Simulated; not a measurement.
# BP (F-43m): La_B, q = +1

Wanted: the geometry of La_B at charge +1 in BP (F-43m), and the states that it brings. We take a cell of 54 host atoms with 1 B taken out and 1 La put in.

Calculated with an electronic-structure code; plane-wave PAW DFT, r2SCAN; relaxation and single points of a defect supercell at fixed charge in a uniform background.

### 1. Starting point

The cell holds 54 atoms: 26 B, 27 P and 1 La. Cell: a = 9.623 Å, b = 9.623 Å, c = 9.623 Å, α = 60.0°, β = 60.0°, γ = 60.0°. It derives from BP (space group F-43m). Nearest the centre at fractional (0.667, 0.333, 0.667): La47 at 0.00 Å, P22 at 1.96 Å, P40 at 1.96 Å, P24 at 1.96 Å, P28 at 1.96 Å, B41 at 3.21 Å, B35 at 3.21 Å, B29 at 3.21 Å. The cell carries charge +1.

As a file:

```xyz
54
Lattice="0.0000 6.8046 6.8046 6.8046 0.0000 6.8046 6.8046 6.8046 0.0000" Properties=species:S:1:pos:R:3 pbc="T T T"
B     0.0000    0.0000    0.0000
P     3.4023    3.4023    3.4023
B     2.2682    2.2682    0.0000
P     5.6705    5.6705    3.4023
B     4.5364    4.5364    0.0000
P     7.9386    7.9386    3.4023
B     2.2682    0.0000    2.2682
P     5.6705    3.4023    5.6705
B     4.5364    2.2682    2.2682
P     7.9386    5.6705    5.6705
B     6.8046    4.5364    2.2682
P    10.2068    7.9386    5.6705
B     4.5364    0.0000    4.5364
P     7.9386    3.4023    7.9386
B     6.8046    2.2682    4.5364
P    10.2068    5.6705    7.9386
B     9.0727    4.5364    4.5364
P    12.4750    7.9386    7.9386
B     0.0000    2.2682    2.2682
P     3.4023    5.6705    5.6705
B     2.2682    4.5364    2.2682
P     5.6705    7.9386    5.6705
B     4.5364    6.8046    2.2682
P     7.9386   10.2068    5.6705
B     2.2682    2.2682    4.5364
P     5.6705    5.6705    7.9386
B     4.5364    4.5364    4.5364
P     7.9386    7.9386    7.9386
B     6.8046    6.8046    4.5364
P    10.2068   10.2068    7.9386
B     4.5364    2.2682    6.8046
P     7.9386    5.6705   10.2068
B     6.8046    4.5364    6.8046
P    10.2068    7.9386   10.2068
B     9.0727    6.8046    6.8046
P    12.4750   10.2068   10.2068
B     0.0000    4.5364    4.5364
P     3.4023    7.9386    7.9386
B     2.2682    6.8046    4.5364
P     5.6705   10.2068    7.9386
B     4.5364    9.0727    4.5364
P     7.9386   12.4750    7.9386
B     2.2682    4.5364    6.8046
P     5.6705    7.9386   10.2068
B     4.5364    6.8046    6.8046
P     7.9386   10.2068   10.2068
La    6.8046    9.0727    6.8046
P    10.2068   12.4750   10.2068
B     4.5364    4.5364    9.0727
P     7.9386    7.9386   12.4750
B     6.8046    6.8046    9.0727
P    10.2068   10.2068   12.4750
B     9.0727    9.0727    9.0727
P    12.4750   12.4750   12.4750
```

Screening for the image-charge correction: ε∞ = 9.31, ε0 = 9.42, computed on the host (DFPT, PBEsol, on the r2SCAN cell), and a cell off the functional's own equilibrium shifts the ionic part.

The cell's shortest repeat is 9.6 Å.

Spin is on, and the cell's moment is fixed at 1 μB.

### 2. Geometry, r2SCAN

Each atom starts 0.05 Å or so off its site in a random direction: a symmetric start keeps its symmetry, and would miss off-centre moves and Jahn–Teller distortions. Forces are taken on a 2×2×2 shifted mesh. The cell holds 1 electron fewer than the neutral one, with a uniform background that keeps it neutral on the whole. The electron count is odd, so at least one spin is unpaired; this run locks the moment at 1 μB.

The input, qp1_M1.relax/input.yaml:

```yaml
crystal:
  lattice:
    - [0.0, 2.26818541, 2.26818541]
    - [2.26818541, 0.0, 2.26818541]
    - [2.26818541, 2.26818541, 0.0]
  atoms:
    - { symbol: B, position: [0.0, 0.0, 0.0] }
    - { symbol: P, position: [0.75, 0.75, 0.75] }
  supercell: [3, 3, 3]
  defects: [{ substitution: { at: 46, symbol: La } }]
total_charge: 1
basis:
  ecutwfc: 500
  xc_grid: 2
hamiltonian:
  xc: r2scan
  pseudopotentials: { kind: paw, paw: { folder: soft_1 } }
kpoints:
  mp_grid: { grid: [2, 2, 2], shift: [0.5, 0.5, 0.5] }
magnetization:
  spin_polarized: true
  initial_magnetization: 1
  spin_locking: { lock_magnetization: hard }
scf:
  occupations: { method: fixed }
  max_iter: 60
output:
  forces: true
  charged_corrections: { epsilon: 9.31, static_epsilon: 9.42 }
relax:
  f_tol: 0.02
  max_steps: 80
  random_displacement: { amplitude: 0.05, seed: 5021 }
checkpoint:
  write: "../qp1_M1.relax.run"
  compress: false
  write_wavefunctions: true
  write_every: 100000
```

On the command line:

```
dft run input.yaml --threads 4 --pin off --max-ram 7536MiB --backend cpu --events-out ev --progress --plain --runs-dir out
```

Numbers of over 12 decimals in the logs are rounded to 6 here.

Log:

```text
[... repeated set-up lines and file paths are left out, and long positions are rounded to six places ...]
Warning: This run holds its total moment fixed (magnetization.spin_locking.lock_magnetization: hard) and mixes its density by anderson or broyden (scf.mixing.algorithm, typed or taken by auto). [...]
Engine: dft, aarch64-unknown-linux-gnu
Pseudopotentials: kind: paw
Pseudopotential: B, paw, valence charge 3, recommended cutoff 500 eV (meta_gga), soft_1/B.paw
Pseudopotential: P, paw, valence charge 5, recommended cutoff 500 eV (meta_gga), soft_1/P.paw
Pseudopotential: La, paw, valence charge 11, recommended cutoff 500 eV (meta_gga), soft_1/La.paw
Functional definition: r2SCAN
  parameter k0 = 0.174
  parameter k1 = 0.065
  parameter a1 = 4.9479
  exchange = r2scan_x(k0 = k0, k1 = k1, a1 = a1)
  correlation = r2scan_c
Crystal: 54 atoms, lattice volume = 630.129 Å³
Basis set: ecut = 500 eV, 16049 PW (Γ), exchange–correlation on 144×144×144 points (8 copies of the dense FFT grid, shifted against one another)
Bands: 166, of which v1, the nominal top of the filled ones, is band 112 counted from 1 (111 counted from 0)
Symmetry: 1 space group operations
k-points: 4 of 8 (time reversal used)
Non-local potential: B, projectors of the file, l = 0: 2, l = 1: 2, l = 2: 1
Non-local potential: P, projectors of the file, l = 0: 2, l = 1: 2, l = 2: 1
Non-local potential: La, projectors of the file, l = 0: 3, l = 1: 2, l = 2: 2, l = 3: 3
PAW form: soft (Blöchl's): semilocal exchange-correlation on the pseudo side does not see the compensation charge
PAW frozen core: B, regenerated for the run's functional (the file was generated under x = pbe(κ = 0.804, μ = 0.219515), c = pbe(β = 0.066725))
PAW frozen core: P, regenerated for the run's functional (the file was generated under x = pbe(κ = 0.804, μ = 0.219515), c = pbe(β = 0.066725))
PAW frozen core: La, regenerated for the run's functional (the file was generated under x = pbe(κ = 0.804, μ = 0.219515), c = pbe(β = 0.066725))
PAW one-centre angular grid: B, 302 points (default); XC on 223 of its mesh's 2233 points in the sphere
PAW one-centre angular grid: P, 302 points (default); XC on 160 Gauss nodes
PAW one-centre angular grid: La, 974 points (default); XC on 160 Gauss nodes
Initial density: superposition of atomic densities (chi_scale 0.1, normalization cell, long waves kept (reshape's long-wave potential 0.09 eV rms))
Starting moments: Σ|m| = 1 μB on 54 of 54 sites
Initial wavefunctions: pseudopotential atomic-orbital guess
Functional: x = r2scan, c = r2scan; τ floored in thin density (d = 2e-4 eV/Å³)
SCF iter   1: F=—  HF=-30883.188088 eV  |F-HF|=—  |Δ(HF+E_count)|=         —  Δρ=1.51e-1 (↑1.51e-1 ↓1.47e-1)  dr2=1.46e3  dr2_τ=4.01e0  dr2_m=2.24e-2  M=1.000 μB ∫|m|=1.000 μB  β_m=1.20  ethr=3.10e-3  ⟨swp⟩=5.0  Hψ=5478  notcnv=0  defer=394
preconditioner: auto → Resta (q_TF=auto, 2.295 Å⁻¹)  ε∞=5.1  [insulator: Δε(μ)=0.002 eV  Ē_g=10.676 eV  n_scr=136 (ndim 8)  ℏωp=21.7 eV  f_vac=0.000  ε∞_Penn≈5.1]
spin=Collinear: Resta preconditioning applied to the charge; magnetization (m = ρ↑ − ρ↓) channel mixes plain (no charge-response kernel on spin).
SCF iter   2: F=—  HF=-30888.949706 eV  |F-HF|=—  |Δ(HF+E_count)|=    5.76e0  Δρ=6.31e-2 (↑6.31e-2 ↓6.01e-2)  dr2=2.28e2  dr2_τ=5.41e0  dr2_m=3.00e-2  M=1.000 μB ∫|m|=1.003 μB  β_m=1.20  ethr=3.10e-3  ⟨swp⟩=8.1  Hψ=4137  notcnv=0  defer=403  κ⁻¹=1.0e0(r=1)
SCF iter   3: F=—  HF=-30863.071041 eV  |F-HF|=—  |Δ(HF+E_count)|=    2.59e1  Δρ=4.57e-2 (↑4.57e-2 ↓4.56e-2)  dr2=7.70e1  dr2_τ=1.56e-1  dr2_m=1.93e-2  M=1.000 μB ∫|m|=1.030 μB  β_m=1.20  ethr=3.10e-3  ⟨swp⟩=6.1  Hψ=3112  notcnv=0  defer=403  κ⁻¹=3.1e-3(r=2)
SCF iter   4: F=—  HF=-30851.990733 eV  |F-HF|=—  |Δ(HF+E_count)|=    1.11e1  Δρ=3.51e-2 (↑3.51e-2 ↓3.47e-2)  dr2=3.75e1  dr2_τ=7.82e-2  dr2_m=3.98e-3  M=1.000 μB ∫|m|=1.072 μB  β_m=1.20  ethr=3.10e-3  ⟨swp⟩=3.0  Hψ=2361  notcnv=0  defer=407  κ⁻¹=3.5e-4(r=3)
SCF iter   5: F=—  HF=-30841.219225 eV  |F-HF|=—  |Δ(HF+E_count)|=    1.08e1  Δρ=8.65e-3 (↑8.65e-3 ↓8.47e-3)  dr2=3.78e0  dr2_τ=2.80e-2  dr2_m=1.86e-2  M=1.000 μB ∫|m|=1.212 μB  β_m=1.20  ethr=3.10e-3  ⟨swp⟩=4.6  Hψ=3320  notcnv=0  defer=417  κ⁻¹=4.8e-5(r=4)
SCF iter   6: F=—  HF=-30840.743434 eV  |F-HF|=—  |Δ(HF+E_count)|=   4.76e-1  Δρ=4.63e-3 (↑4.23e-3 ↓4.63e-3)  dr2=9.78e-1  dr2_τ=4.98e-3  dr2_m=2.63e-3  M=1.000 μB ∫|m|=1.185 μB  β_m=1.20  ethr=1.70e-3  ⟨swp⟩=2.9  Hψ=1478  notcnv=0  defer=418  κ⁻¹=3.9e-5(r=5)
SCF iter   7: F=—  HF=-30840.659342 eV  |F-HF|=—  |Δ(HF+E_count)|=   8.41e-2  Δρ=2.03e-3 (↑2.03e-3 ↓1.97e-3)  dr2=1.18e-1  dr2_τ=7.84e-4  dr2_m=3.23e-4  M=1.000 μB ∫|m|=1.190 μB  β_m=1.20  ethr=4.39e-4  ⟨swp⟩=3.6  Hψ=1873  notcnv=0  defer=419  κ⁻¹=1.4e-5(r=6)
SCF iter   8: F=—  HF=-30840.662137 eV  |F-HF|=—  |Δ(HF+E_count)|=   2.80e-3  Δρ=1.06e-3 (↑1.04e-3 ↓1.06e-3)  dr2=2.91e-2  dr2_τ=1.75e-4  dr2_m=1.12e-4  M=1.000 μB ∫|m|=1.180 μB  β_m=1.20  ethr=5.30e-5  ⟨swp⟩=3.2  Hψ=2089  notcnv=0  defer=420  κ⁻¹=3.4e-6(r=7)
SCF iter   9: F=—  HF=-30840.666479 eV  |F-HF|=—  |Δ(HF+E_count)|=   4.34e-3  Δρ=4.68e-4 (↑4.68e-4 ↓4.12e-4)  dr2=4.16e-3  dr2_τ=3.80e-5  dr2_m=6.59e-5  M=1.000 μB ∫|m|=1.179 μB  β_m=1.20  ethr=1.30e-5  ⟨swp⟩=3.0  Hψ=1867  notcnv=0  defer=420  κ⁻¹=7.7e-7(r=8)
SCF iter  10: F=—  HF=-30840.666832 eV  |F-HF|=—  |Δ(HF+E_count)|=   3.52e-4  Δρ=2.14e-4 (↑1.91e-4 ↓2.14e-4)  dr2=7.11e-4  dr2_τ=1.09e-5  dr2_m=8.79e-6  M=1.000 μB ∫|m|=1.179 μB  β_m=1.20  ethr=1.87e-6  ⟨swp⟩=2.0  Hψ=2185  notcnv=0  defer=420  κ⁻¹=3.2e-6(r=8)
SCF iter  11: F=—  HF=-30840.666942 eV  |F-HF|=—  |Δ(HF+E_count)|=   1.11e-4  Δρ=9.46e-5 (↑9.46e-5 ↓8.81e-5)  dr2=1.46e-4  dr2_τ=2.19e-6  dr2_m=1.05e-6  M=1.000 μB ∫|m|=1.178 μB  β_m=1.20  ethr=3.19e-7  ⟨swp⟩=2.0  Hψ=1848  notcnv=0  defer=420  κ⁻¹=1.2e-6(r=8)
SCF iter  12: F=—  HF=-30840.667011 eV  |F-HF|=—  |Δ(HF+E_count)|=   6.85e-5  Δρ=4.06e-5 (↑4.06e-5 ↓4.02e-5)  dr2=2.44e-5  dr2_τ=2.91e-7  dr2_m=3.91e-7  M=1.000 μB ∫|m|=1.178 μB  β_m=1.20  ethr=6.54e-8  ⟨swp⟩=2.6  Hψ=1851  notcnv=0  defer=420  κ⁻¹=2.4e-7(r=8)
SCF iter  13: F=—  HF=-30840.667023 eV  |F-HF|=—  |Δ(HF+E_count)|=   1.23e-5  Δρ=2.21e-5 (↑2.21e-5 ↓1.94e-5)  dr2=1.03e-5  dr2_τ=6.89e-8  dr2_m=7.45e-8  M=1.000 μB ∫|m|=1.178 μB  β_m=1.20  ethr=4.48e-9  ⟨swp⟩=5.9  Hψ=4101  notcnv=0  κ⁻¹=2.8e-6(r=8)
SCF iter  14: F=—  HF=-30840.667025 eV  |F-HF|=—  |Δ(HF+E_count)|=   1.36e-6  Δρ=7.82e-6 (↑7.82e-6 ↓7.07e-6)  dr2=9.26e-7  dr2_τ=7.47e-9  dr2_m=3.28e-8  M=1.000 μB ∫|m|=1.179 μB  β_m=1.20  ethr=4.48e-9  ⟨swp⟩=5.0  Hψ=4070  notcnv=0  κ⁻¹=1.5e-6(r=8)
[...]
SCF iter   5: F=—  HF=-30862.283459 eV  |F-HF|=—  |Δ(HF+E_count)|=   1.08e-5  Δρ=2.24e-5 (↑2.24e-5 ↓2.00e-5)  dr2=5.61e-6  dr2_τ=5.82e-8  dr2_m=8.73e-7  M=1.000 μB ∫|m|=1.136 μB  β_m=1.20  ethr=4.61e-8  ⟨swp⟩=2.5  Hψ=1844  notcnv=0  defer=416  κ⁻¹=1.4e-3(r=4)
SCF iter   6: F=—  HF=-30862.283252 eV  |F-HF|=—  |Δ(HF+E_count)|=   2.08e-4  Δρ=9.25e-6 (↑9.25e-6 ↓9.25e-6)  dr2=1.72e-6  dr2_τ=1.36e-8  dr2_m=7.01e-8  M=1.000 μB ∫|m|=1.136 μB  β_m=1.20  ethr=2.52e-9  ⟨swp⟩=3.0  Hψ=1975  notcnv=0  defer=414  κ⁻¹=5.6e-4(r=5)
SCF iter   7: F=—  HF=-30862.283252 eV  |F-HF|=—  |Δ(HF+E_count)|=   5.84e-7  Δρ=5.79e-6 (↑5.65e-6 ↓5.79e-6)  dr2=6.36e-7  dr2_τ=3.14e-9  dr2_m=3.61e-9  M=1.000 μB ∫|m|=1.136 μB  β_m=1.20  ethr=7.72e-10  ⟨swp⟩=2.8  Hψ=1873  notcnv=0  defer=414  κ⁻¹=9.8e-5(r=6)
SCF iter   8: F=—  HF=-30862.283252 eV  |F-HF|=—  |Δ(HF+E_count)|=   2.30e-7  Δρ=1.92e-6 (↑1.88e-6 ↓1.92e-6)  dr2=5.82e-8  dr2_τ=6.08e-10  dr2_m=4.71e-9  M=1.000 μB ∫|m|=1.136 μB  β_m=1.20  ethr=4.48e-11  ⟨swp⟩=3.1  Hψ=4868  notcnv=0  κ⁻¹=1.6e-5(r=7)
SCF iter   9: F=—  HF=-30862.283252 eV  |F-HF|=—  |Δ(HF+E_count)|=   4.18e-8  Δρ=9.77e-7 (↑9.77e-7 ↓9.69e-7)  dr2=1.78e-8  dr2_τ=1.22e-10  dr2_m=2.53e-10  M=1.000 μB ∫|m|=1.136 μB  β_m=1.20  ethr=2.61e-11  ⟨swp⟩=4.9  Hψ=3570  notcnv=0  κ⁻¹=3.4e-6(r=8)
SCF iter  10: F=-30862.283252 eV  HF=-30862.283252 eV  |F-HF|=1.15e-9  |Δ(HF+E_count)|=   1.03e-8  Δρ=4.20e-7 (↑4.20e-7 ↓4.20e-7)  dr2=2.61e-9  dr2_τ=2.44e-11  dr2_m=1.23e-10  M=1.000 μB ∫|m|=1.136 μB  ethr=7.98e-12  ⟨swp⟩=4.0  Hψ=3185  notcnv=0
SCF 13 converged in 10 iterations: F = -30862.283252 eV  dr2 = 2.61e-9
relax step  13: F+E_penalty+E_count = -30862.28325240 eV  Δ(F+E_penalty+E_count) = -3.109e-4 eV  max|allowed force component| = 1.402e-2 eV/Å  Δτ_max = 0.0064 Å  (10 SCF iters, accepted)
NSCF: frozen V_eff on 4 k-points
the band table was solved once a step of the walk had ended and its energy, with any forces and stress, was formed, with the checks that follow a solve (7976 applications of the Hamiltonian). They found nothing against the state; [...]
iter 1 solved again at ethr=1.17e-12 eV; its pass at ethr=3.10e-3 eV (dr2=2.60e-9 eV) is discarded
SCF iter   1: F=—  HF=-30862.283252 eV  |F-HF|=—  |Δ(HF+E_count)|=         —  Δρ=4.20e-7 (↑4.18e-7 ↓4.20e-7)  dr2=2.60e-9  dr2_τ=2.43e-11  dr2_m=1.21e-10  M=1.000 μB ∫|m|=1.136 μB  β_m=1.20  ethr=1.17e-12  ⟨swp⟩=2.8  Hψ=4666  notcnv=0
SCF iter   2: F=-30862.283252 eV  HF=-30862.283252 eV  |F-HF|=9.75e-10  |Δ(HF+E_count)|=  6.44e-10  Δρ=3.03e-7 (↑3.03e-7 ↓2.97e-7)  dr2=1.45e-9  dr2_τ=9.50e-12  dr2_m=1.31e-11  M=1.000 μB ∫|m|=1.136 μB  ethr=1.17e-12  ⟨swp⟩=2.5  Hψ=2256  notcnv=0
SCF 14 converged in 2 iterations: F = -30862.283252 eV  dr2 = 1.45e-9
NSCF: frozen V_eff on 4 k-points
the band table was solved once a step of the walk had ended and its energy, with any forces and stress, was formed, with the checks that follow a solve (4935 applications of the Hamiltonian). They found nothing against the state; [...]
SCF converged after 2 iterations
Stability not checked: this state was not tested for a lower state beside it, because the mixer in use, unlike msr1, does not test its closes by its own steps (another_mixer; see scf.mixing.algorithm and scf.lower_state_search)
Magnetization: 1.0000 μB (112.0000 up, 111.0000 down)
Absolute magnetization: 1.1399 μB (∫|ρ↑−ρ↓|, with the PAW one-centre terms)
Spin contamination: 0.0084 ħ² per cell (⟨S²⟩ above its minimum at these occupations)
Per-site moments (μB) at R_I (Å): [(0.000548627, 0.807124), (0.00117142, 0.797833), (0.00146102, 0.807171), [... 51 left out ...]
Free energy (F): -30862.283252 eV
Harris-Foulkes:  -30862.283252 eV  (|F-HF|=9.75e-10)
Internal energy: -30862.283252 eV  (E = F + TS)
E sigma→0 (E₀):  -30862.283252 eV
Fermi energy:    10.292480 (↑ 10.332967, ↓ 9.898353) eV
--- Per-component energies (eV) ---
  E_band       = 563.812616
  E_kinetic    = 3421.764760
  E_local      = -1855.805341  (includes V_loc(G=0)·N_el)
  E_nonlocal   = 1129.083562
  E_hartree    = 570.380476
  E_xc         = -2847.802945
  E_vxc        = -3065.302260  (∫ρ·V_xc dr)
  E_paw        = -22791.906384  (= ΣΔE_a)
  E_vpaw       = -346.616170  (= ΣTr[D̂ρ^β])
  E_aug_tail   = 0.000007  (compensation charges beyond the density's cutoff)
  E_vtau       = 139.927129  (kinetic-family band-sum trace: ∫τ·v_τ [+ j·A + Jᵃ·Aᵃ] dr)
  E_ewald      = -8485.133371
  E_core_change = -2.864015  (= ΣΔE_core)
  E_smearing   = -0.000000  (= −TS)
  E_closure    = 0.000000  (closes the sum)
  E_deformation_potential = 17.128452  (in the stress; not in F)
  Σ components = -30862.283252   (vs F -30862.283252, Δ=0.00e0)
--- Forces (eV/Å), atoms counted from 1 ---
  atom   1  B      0.00045288     0.00016463    -0.00064008
  atom   2  P      0.00286831    -0.00220423    -0.00081004
  [... 19 atoms left out ...]
  atom  22  P     -0.00270533     0.01397051     0.00140816
  [... 1 atom left out ...]
  atom  24  P      0.00259562     0.00433479    -0.00280467
  atom  25  B     -0.00157374    -0.00107456     0.00128945
  [... 2 atoms left out ...]
  atom  28  P     -0.00251212     0.00172916     0.00335723
  atom  29  B     -0.00298735    -0.00256625    -0.00167616
  [... 5 atoms left out ...]
  atom  35  B      0.00381318    -0.00285784     0.00331653
  [... 4 atoms left out ...]
  atom  40  P      0.00308751    -0.00394158    -0.00241799
  atom  41  B      0.00690345    -0.00049343     0.00652741
  [... 3 atoms left out ...]
  atom  45  B     -0.00030750     0.00072984    -0.00160646
  [... 1 atom left out ...]
  atom  47  La     0.00154924    -0.00531040    -0.00257341
  [... 7 atoms left out ...]
  max |Σ_I F_I| component: 3.17e-3 eV/Å
--- Charged-cell corrections in eV (Makov–Payne, q = +1.000 e, ε = 9.420) ---
  F (periodic)     = -30862.283252  (uncorrected; the corrections below are reported, never added to it)
  E_corr1          = +0.257494  (monopole, q²α_M/2εL)
  F Makov-Payne    = -30862.025758  (F + E_corr1; no measured alignment; for a localised charge, not one spread in a band: unchecked)
  no potential alignment in this run, which stands beside a crystal: run the host's input off dft write-host-input, and read the two finished runs by dft place-levels (neither reads a slab, a wire or a sheet, whose cell leaves a vacuum)
--- Band table (eV; the first three rows and the last of 8) ---
  k-point 0 ↑: bands = ["-22.6856", "-7.5874", "-7.0823", "-6.7533", [... 158 left out ...] "15.2861", "15.4607", "15.5818", "15.6450"]
  k-point 1 ↑: bands = ["-22.6856", "-7.5853", "-7.0789", "-6.7942", [... 158 left out ...] "15.6342", "15.6630", "15.7681", "15.8154"]
  [... further k-points left out ...]
--- Relaxed structure (13 steps of the walk, 11 accepted, 0 SCFs on fresh bases) ---
  F+E_penalty+E_count = -30862.28325240 eV   max|allowed force component| = 1.402e-2 eV/Å
  atoms:
    - { symbol: B, position: [0.000913, -0.002213, 0.003430] }
    - { symbol: P, position: [0.247308, 0.250365, 0.251777] }
    [... 19 atoms left out ...]
    - { symbol: P, position: [0.550732, 0.199127, 0.553995] }
    [... 1 atom left out ...]
    - { symbol: P, position: [0.579286, 0.245102, 0.930351] }
    - { symbol: B, position: [0.332716, 0.330637, 0.005642] }
    [... 2 atoms left out ...]
    - { symbol: P, position: [0.552503, 0.690648, 0.556462] }
    - { symbol: B, position: [0.328725, 0.329846, 0.672039] }
    [... 5 atoms left out ...]
    - { symbol: B, position: [0.329372, 0.667796, 0.672309] }
    [... 4 atoms left out ...]
    - { symbol: P, position: [0.955402, 0.229352, 0.585297] }
    - { symbol: B, position: [0.675931, -0.013833, 0.675502] }
    [... 3 atoms left out ...]
    - { symbol: B, position: [0.666304, 0.329314, 0.324882] }
    [... 1 atom left out ...]
    - { symbol: La, position: [0.643836, 0.381998, 0.587735] }
    [... 7 atoms left out ...]
```

Wall time 26 min (4 threads of Arm Neoverse N1, shared host); peak memory 3.7 GiB; 1.7 h of CPU time.

Relaxation path:

| step | energy less that of the first step (eV) | largest force component (eV/Å) |
| --- | --- | --- |
| 1 | 0.0000 | 13.6472 |
| 2 | -11.4013 | 7.7505 |
| 3 | -17.8228 | 3.7136 |
| 4 | -20.5564 | 1.3186 |
| 5 | -21.1025 | 0.6767 |
| 6 | -21.4146 | 0.3625 |
| 7 | -21.5762 | 0.3257 |
| 8 | -21.6046 | 0.1858 |
| 9 | -21.6004 | 0.2034 |
| 10 | -21.6153 | 0.0520 |
| 11 | -21.6159 | 0.0373 |
| 12 | -21.6131 | 0.1212 |
| 13 | -21.6162 | 0.0140 |

Relaxation steps 9, 12 were tried and not accepted.

The atoms that moved most (Å, from the sites as typed, ahead of the random displacement, the mean shift of all atoms taken out):

| atom | dx | dy | dz | length |
| --- | --- | --- | --- | --- |
| P22 | -0.547 | -0.422 | -0.564 | 0.892 |
| P28 | 0.547 | -0.393 | 0.524 | 0.853 |
| La47 | -0.207 | -0.693 | 0.179 | 0.745 |
| P40 | -0.128 | 0.276 | 0.127 | 0.330 |
| B41 | -0.035 | 0.122 | -0.027 | 0.130 |
| B53 | 0.036 | 0.117 | 0.037 | 0.128 |
| B45 | -0.086 | -0.061 | -0.026 | 0.108 |
| P24 | 0.059 | 0.065 | -0.057 | 0.105 |

The largest force component ends at 0.0140 eV/Å, within the tolerance of 0.02 eV/Å. The energy fell by 21.62 eV, counted from the randomly displaced start.

Neighbours of La47 at the end:

| atom | distance (Å) |
| --- | --- |
| P22 | 2.538 |
| P28 | 2.539 |
| P40 | 2.590 |
| B45 | 2.707 |
| B51 | 2.723 |
| P24 | 2.724 |
| B29 | 2.960 |
| B35 | 2.973 |
| B9 | 3.003 |
| P26 | 3.016 |

Among the atoms that came to bonding distance: P22–P34 2.44 Å (from 3.21).

(Part 1 of 2 ends here.)

[Logs are printed without paths, hosts, clocks, repeated set-up lines and the standing remarks that a program may print on its own settings, such as how far it seeks lower states.]

[Hosts, paths, dates, database ids (printed as entryN), source tags and the programs' standing remarks are cut or masked in the printed files.]

[A defect's name tells the site on which it was built; relaxed atoms can leave that site.]

[For some hosts the program warned that the k-mesh of the response run may be too coarse for force constants and the static dielectric constant; such warnings are not shown here.]
